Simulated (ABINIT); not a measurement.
A series of runs on BAs (F-43m).

```xyz
2
Lattice="0.0000 2.3885 2.3885 2.3885 0.0000 2.3885 2.3885 2.3885 0.0000" Properties=species:S:1:pos:R:3 pbc="T T T"
B     0.0000    0.0000    0.0000
As    1.1942    1.1942    1.1942
```

The cell and positions come from the Crystallography Open Database and are kept as given unless a step says otherwise.

One G0W0 run on LDA (6×6×6 mesh, 106 bands, screening to 179.6 eV, Godby-Needs plasmon pole) corrected all points of the mesh. The rows give the lowest empty level at some of them and its correction, each set counted from its own valence top. Program: ABINIT 10.8.3.

| k point | LDA level (eV) | correction (eV) |
| --- | --- | --- |
| (0.333, 0.333, 0.000) | 1.238 | 0.667 |
| (0.500, 0.333, 0.000) | 1.796 | 0.681 |
| (-0.333, 0.333, 0.000) | 2.447 | 0.716 |
| (0.167, 0.000, 0.000) | 3.265 | 0.824 |
| (0.500, 0.333, 0.167) | 3.74 | 0.794 |
| (-0.167, 0.167, 0.000) | 3.947 | 0.872 |

Question: Fit the values against the LDA level by a straight line and predict the withheld point, (0.333, 0.000, 0.000) (LDA level = 2.842). How good is the prediction?

Least squares: the means are x = 2.739 and y = 0.759 eV; Σ(x − x̄)(y − ȳ) = 0.4294 and Σ(x − x̄)² = 5.967, so the slope is 0.07196.

correction: 0.562 +0.0720 x eV, with an r.m.s. residual of 0.024 eV. It predicts 0.766 eV; the run gave 0.757 eV, a miss of −0.009 eV, 4 % of the range of the series. The prediction is good.

A rigid shift has slope zero. Here the lowest empty band is stretched by 7.2 %, and over these points the correction spans 0.21 eV.

Limits: not at the basis limit; no spin-orbit coupling.

Wall times in the study that this comes from, which may hold more runs than are used here (ABINIT, LDA, BAs, 2 atoms, cutoff 44 Ha), all on 8 MPI ranks of Arm Neoverse V2, shared host:

| run | k-mesh | bands | screening cutoff | frequencies | wall time |
| --- | --- | --- | --- | --- | --- |
| SCF | 8×8×8 | – | – | – | 7.4 s |
| states at fixed density | 6×6×6 | 114 | – | – | 28 s |
| screening | 6×6×6 | 106 | 6.6 Ha | plasmon pole | 65 s |
| G0W0 self-energy | 6×6×6 | 106 | 6.6 Ha | plasmon pole | 3 min |

Each time is that of one step. Some steps read the files of earlier runs, which need not all be listed here.

[Paths, hosts, dates, memory and timing lines, banners, echoed tables and standing remarks are left out of the program output.]

[Logs are printed without paths, hosts, clocks, repeated set-up lines and the standing remarks that a program may print on its own settings, such as how far it seeks lower states.]

[Runs of the session that timed out or met a known fault of the program may be left out.]

[Hosts, paths, dates, database ids (printed as entryN), source tags and the programs' standing remarks are cut or masked in the printed files.]

[G0W0 gaps are taken among the corrected bands and points alone; a level outside them can change the order at an edge.]

[Where the unnamed code stands beside ABINIT at settings called matched, ABINIT's density can come from a denser mesh and the files from another edition; pairs whose starting gaps differed by over 0.03 eV were left out, so agreement reads better than it is.]
